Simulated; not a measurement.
# The self-interstitial Si_i (6-fold void) in Si3N4 (P6_3/m) at charge +4, part 2 of 2

How does the lattice of Si3N4 (P6_3/m) respond to Si_i (6-fold void) at charge +4, and which states lie at the filling edge? The model is a cell of 126 host atoms with 1 Si put in.

Plane-wave PAW DFT, PBEsol; relaxation and single points of a defect supercell at fixed charge in a uniform background.

So far. Step 2 (Geometry, PBEsol): Among the atoms that came to bonding distance: N76–Si127 1.96 Å (from 2.52).

### 3. Single point on the relaxed structure

Level of this step: plane-wave PAW DFT, PBEsol; single point of a charged defect supercell on the structure relaxed with PBEsol; PAW set soft_1.

The relaxed structure is kept and the sampling changed to a 2×2×2 shifted mesh. This run also reports how far each state near the gap is spread, and the spin density at the nuclei.

The sampling is now a 2×2×2 shifted mesh.

qp4_M2.point/input.yaml

```yaml
crystal:
  checkpoint: "../qp4_M2.relax.run"
  host: checkpoint
total_charge: 4
basis:
  ecutwfc: 420
  xc_grid: 2
hamiltonian:
  xc: pbesol
  pseudopotentials: { kind: paw, paw: { folder: soft_1 }, xc_functional: pbe }
kpoints:
  mp_grid: { grid: [2, 2, 2], shift: [0.5, 0.5, 0.5] }
magnetization:
  spin_polarized: true
  initial_magnetization: 2
  spin_locking: { lock_magnetization: hard }
scf:
  occupations: { method: fermi_dirac, width: 0.01 }
  max_iter: 80
output:
  forces: true
  eigenvalues: true
  charged_corrections:
    epsilon: [4.29, 4.29, 4.37]
    static_epsilon: [8.29, 8.29, 8.25]
    defect_position: [0.0, 1.0, 0.666667]
  eigenstates: { localisation: true }
  populations: true
  efg: {}
checkpoint:
  read: "../qp4_M2.relax.run"
  write: "../qp4_M2.point.run"
  compress: false
  write_wavefunctions: false
  write_every: 100000
```

Run with:

```
> dft run input.yaml --threads 4 --pin off --max-ram 15073MiB --backend cpu --events-out ev --progress --plain --runs-dir out
```

Numbers of over 12 decimals in the logs are rounded to 6 here.

The program printed:

```text
[...]
crystal.checkpoint: the structure is that of <dir>, a `relax` run, at its step 13: its result, under pbesol at a charge of 4 e; 127 atoms read, 0 with a starting moment; crystal.structure_sha256 for this input is
[...]
Crystal: 127 atoms, lattice volume = 1318.628 Å³
Basis set: ecut = 420 eV, 25805 PW (Γ), exchange–correlation on 180×180×120 points (8 copies of the dense FFT grid, shifted against one another)
Bands: 416, of which v1, the nominal top of the filled ones, is band 288 counted from 1 (287 counted from 0)
Symmetry: 1 space group operations
[...]
k-points: 4 of 8 (time reversal used)
[...]
Stability of the state it starts from, as read at its close in the collinear treatment: not read negative (Ritz values of 1 − χ₀K, real part plus size of imaginary part, from 1.1 to 1.4, by its mixing steps under no symmetry); [...]
Starting moments: Σ|m| = 2 μB on 127 of 127 sites; this step starts from the density that it was given
[...]
iter 1 solved again at ethr=4.17e-6 eV; its pass at ethr=3.10e-3 eV (dr2=2.40e-2 eV) is discarded
SCF iter   1: F=—  HF=-61617.810336 eV  |F-HF|=—  |Δ(HF+E_count)|=         —  Δρ=9.08e-4 (↑2.03e-5 ↓9.08e-4)  dr2=2.35e-2  dr2_m=2.48e-3  M=2.000 μB ∫|m|=2.117 μB  β_m=0.30  ethr=4.17e-6  ⟨swp⟩=9.5  Hψ=26882  notcnv=0  defer=4
[...]
spin=Collinear: Kerker preconditioning applied to the charge; magnetization (m = ρ↑ − ρ↓) channel mixes plain (no charge-response kernel on spin).
SCF iter   2: F=—  HF=-61617.808833 eV  |F-HF|=—  |Δ(HF+E_count)|=   1.50e-3  Δρ=5.05e-4 (↑1.04e-4 ↓5.05e-4)  dr2=9.74e-3  dr2_m=9.33e-4  M=2.000 μB ∫|m|=2.116 μB  β_m=0.47  ethr=4.08e-6  ⟨swp⟩=1.9  Hψ=3335  notcnv=0
[...]
SCF iter  13: F=-61617.807113 eV  HF=-61617.807113 eV  |F-HF|=1.99e-8  |Δ(HF+E_count)|=   2.68e-9  Δρ=5.25e-7 (↑3.38e-7 ↓5.25e-7)  dr2=2.60e-8  dr2_m=3.97e-10  M=2.000 μB ∫|m|=2.119 μB  ethr=1.74e-11  ⟨swp⟩=10.1  Hψ=10210  notcnv=0
SCF 1 converged in 13 iterations: F = -61617.807113 eV  dr2 = 2.60e-8
[...]
SCF converged after 13 iterations
[...]
Magnetization: 2.0000 μB (289.0000 up, 287.0000 down)
Absolute magnetization: 2.1205 μB (∫|ρ↑−ρ↓|, with the PAW one-centre terms)
[...]
Per-site moments (μB) at R_I (Å): [(-0.000204264, 0.710964), (-0.00012333, 0.716085), (-0.000202622, 0.716043), [... 124 left out ...]
Free energy (F): -61617.807113 eV
[...]
Internal energy: -61617.800722 eV  (E = F + TS)
E sigma→0 (E₀):  -61617.803918 eV
Entropy (-TS):   -0.006391 eV (-0.050 meV/atom)
Fermi energy:    8.116301 (↑ 9.192979, ↓ 8.088312) eV
[...]
--- Forces (eV/Å), atoms counted from 1 ---
  atom   1  Si    -0.00668864    -0.06411643     0.00169031
  atom   2  Si    -0.01230948    -0.01460615    -0.00428876
  [... 40 atoms left out ...]
  atom  43  Si     0.01777028    -0.04179871     0.01928188
  [... 13 atoms left out ...]
  atom  57  Si    -0.06231794    -0.02784774     0.00473322
  [... 11 atoms left out ...]
  atom  69  N      0.00577548     0.01493482    -0.01013122
  [... 6 atoms left out ...]
  atom  76  N      0.01128317     0.02040835    -0.00112665
  [... 7 atoms left out ...]
  atom  84  N     -0.00442791     0.01019031    -0.01054121
  [... 8 atoms left out ...]
  atom  93  Si    -0.01363641    -0.05246625     0.00481092
  [... 18 atoms left out ...]
  atom 112  N      0.01353051     0.01841711     0.01705346
  [... 4 atoms left out ...]
  atom 117  N      0.00723297     0.00783691    -0.00095712
  [... 3 atoms left out ...]
  atom 121  N      0.00573860     0.01745245     0.01917306
  [... 5 atoms left out ...]
  atom 127  Si    -0.01195459    -0.02787989    -0.00575727
  max |Σ_I F_I| component: 2.33e-5 eV/Å
--- PAW observables at the nuclei: V_zz in 10²¹ V/m², potentials from the cell's mean, atoms counted from 1 ---
  [... 84 lines on atoms farther from the defect left out ...]
  atom  43  Si V_zz =    +3.668286   η = 0.9718   by run symmetry: allowed
            electrostatic potential = -1359.351793 V   contact ρ = 12820.860993 e/Å³   contact ρ_s (e/Å³): all electrons -0.041007, valence -0.040125
  [... 26 lines on atoms farther from the defect left out ...]
  atom  57  Si V_zz =    +2.375679   η = 0.6171   by run symmetry: allowed
[...]
atom  69  N  V_zz =    -2.230165   η = 0.1115   by run symmetry: allowed
[...]
atom  76  N  V_zz =    -1.400936   η = 0.5818   by run symmetry: allowed
[...]
atom  84  N  V_zz =    -2.157702   η = 0.2889   by run symmetry: allowed
[...]
atom  93  Si V_zz =    -2.164017   η = 0.9057   by run symmetry: allowed
[...]
atom 112  N  V_zz =    +1.456389   η = 0.8449   by run symmetry: allowed
[...]
atom 117  N  V_zz =    -2.590719   η = 0.1688   by run symmetry: allowed
[...]
atom 121  N  V_zz =    +1.200353   η = 0.8792   by run symmetry: allowed
[...]
atom 127  Si V_zz =    +4.070134   η = 0.9894   by run symmetry: allowed
[...]
F Makov-Payne    = n/a  (the rows are of the electrons' constant alone; dft place-levels tells what screens the charge)
[...]
--- Band table (eV; the first three rows and the last of 8) ---
[...]
[... further k-points left out ...]
--- Löwdin populations: 127 sites ---
  site symbol       q [e]    m [muB]
     0     Si      2.6235    -0.0014
     1     Si      2.6229    -0.0014
  [... 40 atoms left out ...]
    42     Si      2.6626    -0.0046
  [... 13 atoms left out ...]
    56     Si      2.6443    -0.0063
  [... 11 atoms left out ...]
    68      N      5.8304     0.1004
  [... 6 atoms left out ...]
    75      N      5.7827     0.0444
  [... 7 atoms left out ...]
    83      N      5.8348     0.0972
  [... 8 atoms left out ...]
    92     Si      2.6502    -0.0060
  [... 18 atoms left out ...]
   111      N      5.7752     0.0840
  [... 4 atoms left out ...]
   116      N      5.8415     0.0923
  [... 3 atoms left out ...]
   120      N      5.7789     0.0805
  [... 5 atoms left out ...]
   126     Si      3.0751     0.4433
  spilling = 0.013847 (of n_electrons = 576.000000)
```

Elapsed: 8.2 min, on 4 threads of Arm Neoverse V2, shared host; peak memory 9.9 GiB; 30 min of CPU time.

Reading the cycles: dr2 is the Hartree energy of the density residual (eV), the measure of convergence; HF is the Harris–Foulkes estimate of the energy, which meets the free energy F at convergence.

Under PBEsol at a 2×2×2 shifted mesh the largest force component on this structure is 0.09 eV/Å.

From eigenstates.tsv, first k-point; energies on the run's zero. The participation number counts the atoms that a state is spread over, of 127; bands count from 0.

| spin | band | energy (eV) | occupation | participation | largest share on | share |
| --- | --- | --- | --- | --- | --- | --- |
| down | 282 | 7.781 | 1.00 | 28.9 | N21 | 0.08 |
| down | 283 | 7.818 | 1.00 | 51.1 | N64 | 0.05 |
| down | 284 | 7.902 | 1.00 | 34.8 | N103 | 0.06 |
| down | 285 | 7.971 | 1.00 | 32.7 | N22 | 0.09 |
| down | 286 | 7.998 | 1.00 | 43.0 | N21 | 0.09 |
| down | 287 | 8.095 | 0.33 | 38.2 | N63 | 0.07 |
| down | 288 | 8.469 | 0.00 | 6.3 | Si127 | 0.34 |
| down | 289 | 10.688 | 0.00 | 4.1 | Si127 | 0.48 |
| down | 290 | 12.338 | 0.00 | 18.1 | Si127 | 0.19 |
| down | 291 | 12.378 | 0.00 | 18.3 | Si127 | 0.17 |
| down | 292 | 12.755 | 0.00 | 51.8 | Si52 | 0.05 |
| up | 283 | 7.774 | 1.00 | 52.5 | N22 | 0.04 |
| up | 284 | 7.853 | 1.00 | 33.9 | N65 | 0.06 |
| up | 285 | 7.910 | 1.00 | 34.6 | N22 | 0.08 |
| up | 286 | 7.920 | 1.00 | 33.0 | Si127 | 0.12 |
| up | 287 | 7.982 | 1.00 | 20.8 | Si127 | 0.16 |
| up | 288 | 8.031 | 1.00 | 52.3 | N108 | 0.05 |
| up | 289 | 10.257 | 0.00 | 3.7 | Si127 | 0.50 |
| up | 290 | 12.201 | 0.00 | 13.0 | Si127 | 0.24 |
| up | 291 | 12.272 | 0.00 | 14.5 | Si127 | 0.20 |
| up | 292 | 12.734 | 0.00 | 45.5 | Si52 | 0.06 |
| up | 293 | 12.766 | 0.00 | 57.7 | Si85 | 0.05 |

Valence electrons by atom (Löwdin), nearest atoms first, with the excess over far atoms of the same element, which can also hold differences between inequivalent host sites (the log counts sites from 0):

```csv
atom,distance from the centre (Å),electrons,excess
Si127,0.38,3.075,0.452
N121,2.27,5.779,-0.104
N112,2.27,5.775,-0.108
N76,2.29,5.783,-0.100
N69,2.45,5.830,-0.053
N84,2.45,5.835,-0.048
N117,2.48,5.841,-0.042
Si57,2.83,2.644,0.022
```

The largest moments in the atoms' spheres: Si127 0.16, N69 0.07, N84 0.07, N117 0.07, N112 0.07, N121 0.06 μB.

Isotropic hyperfine couplings from the contact spin densities (Fermi contact term with core polarisation, no dipolar part), the largest:

```csv
atom,isotope,distance from the centre (Å),contact spin density (e/Å³),A (MHz)
Si127,29Si,0.38,13.3,-874.6
N121,14N,2.27,0.215,5.1
N112,14N,2.27,0.201,4.8
Si102,29Si,2.86,-0.0491,3.2
Si57,29Si,2.83,-0.0461,3.0
Si51,29Si,3.49,-0.0456,3.0
Si99,29Si,3.50,-0.0449,3.0
Si93,29Si,2.84,-0.0418,2.8
Si43,29Si,2.85,-0.0410,2.7
N84,14N,2.45,0.102,2.5
```

### 4. Summary of results

```json
{"charge": "+4", "total moment": "2.00 μB, locked in the input", "energy over the lowest state of this charge, uncorrected": "0.03 eV", "energy gained in the first finished relaxation of this state as set up": "5.20 eV, from the start as set up", "largest displacement from the places given at the start": "0.38 Å", "neighbours of Si127": "N 1.96, N 2.09, N 2.10, Si 2.60, N 2.66, N 2.67, Si 2.67 Å", "states at the filling edge": "filled in part", "largest moment in an atom's sphere": "0.16 μB on Si127"}
```

At charge +4 the cell relaxes by 5.20 eV from its start (a figure that depends in part on that start) in its first finished relaxation; after the last one (PBEsol) atoms stand up to 0.38 Å from the places given at the start. Another run of this charge, with another spin or start, lies 0.03 eV lower under PBEsol at a 2×2×2 shifted mesh, a margin that sampling or further relaxation can turn. The energy fell by 5.199 eV from the randomly displaced start; against the sites as typed, Si127 ends farthest off, by 0.38 Å, once the mean shift is taken out. Under PBEsol at a 2×2×2 shifted mesh, some levels at the filling edge are filled in part, under a smearing of 0.01 eV. What this leaves open: the images are only 8.7 Å apart; PBEsol makes the gap too small and tends to spread out bound carriers.

[Logs are printed without paths, hosts, clocks, repeated set-up lines and the standing remarks that a program may print on its own settings, such as how far it seeks lower states.]

[Hosts, paths, dates, database ids (printed as entryN), source tags and the programs' standing remarks are cut or masked in the printed files.]

[A defect's name tells the site on which it was built; relaxed atoms can leave that site.]

[For some hosts the program warned that the k-mesh of the response run may be too coarse for force constants and the static dielectric constant; such warnings are not shown here.]
